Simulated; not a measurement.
# NbC (Niobocarbide, Fm-3m): optical mode 2 T1u, moving along [-110] against strain, fitted and tested on a withheld row

System: NbC (Niobocarbide, Fm-3m), 1 C and 1 Nb in the cell. From the study “NbC (Niobocarbide, Fm-3m): modes against uniaxial strain along [110]”.

Method: DFT LDA, scalar-relativistic, plane waves, PAW; PAW set soft_1. Settings shared by all rows: cutoff 420 eV. These are harmonic frequencies at zero temperature: anharmonic shifts, linewidths and thermal expansion are left out. The runs are without spin polarisation, although the cell has an odd electron count. The PAW files were made for PBE; the program adapts parts of them to the functional of the run, but their partial waves stay those of PBE, an approximation that was not tested in this session. Only the zone centre was solved, so an instability at another wavevector cannot show here.

Optical modes are counted from below at rest and tracked from member to member by their patterns, and modes that stay within 0.3 cm⁻¹ of each other stand once; labels, where given, are those at rest; the edges not held and the atoms are relaxed in each cell; all runs use 16×16×16 k points and Methfessel-Paxton smearing of 0.2 eV.

Results; the value marked ? is withheld:

| strain (%) | optical mode 2 T1u, moving along [-110] (cm⁻¹) |
| --- | --- |
| -4 | 591.79 |
| -3 | 582.90 |
| -2 | 573.57 |
| -1 | 564.01 |
| 0 | ? |
| 1 | 545.39 |
| 2 | 536.35 |
| 3 | 526.95 |
| 4 | 516.90 |

Choose a law, fit it, and give the withheld optical mode 2 T1u, moving along [-110] (strain = 0 %).

**Law.** A mode that keeps its pattern shifts smoothly with strain, linearly at first; a cubic holds the slope and its change. In symbols, ω = c0 + c1 x + c2 x² + c3 x³, x in %, with optical mode 2 T1u, moving along [-110] in cm⁻¹.

**Fit.** Least squares on 8 rows gives c0 = 554.941, c1 = -9.2878, c2 = -0.027829 and c3 = -0.0045202.

| strain (%) | computed | fit | computed − fit |
| --- | --- | --- | --- |
| -4 | 591.79 | 591.936 | -0.146 |
| -3 | 582.90 | 582.676 | 0.224 |
| -2 | 573.57 | 573.441 | 0.129 |
| -1 | 564.01 | 564.205 | -0.195 |
| 1 | 545.39 | 545.621 | -0.231 |
| 2 | 536.35 | 536.218 | 0.132 |
| 3 | 526.95 | 526.705 | 0.245 |
| 4 | 516.90 | 517.055 | -0.155 |

At zero strain the mode shifts by -9.29 cm⁻¹, or -1.67 %, for each percent of strain.

**Prediction.** At strain = 0 % the law predicts 554.941 cm⁻¹. The computed value is 554.57 cm⁻¹, 0.371 below the prediction (0.1 % of it). The row lies between fitted rows, so this is an interpolation. The miss is 2 times the rms residual of the fit, 0.187.

Measured cost of this study's runs, whether or not they are used above (LDA, NbC, 2 atoms, cutoff 420 eV), all on 4 threads of Arm Neoverse V1, shared host:

| run | k-mesh | runs | wall time |
| --- | --- | --- | --- |
| cell relaxation | 8×8×8 | 1 | 1.3 s |
| cell relaxation | 16×16×16 | 10 | 2.9 to 26 s each |
| DFPT phonons | 16×16×16 | 9 | 9 to 40 s each |

[Hosts, paths, dates, database ids (printed as entryN), source tags and the programs' standing remarks are cut or masked in the printed files.]
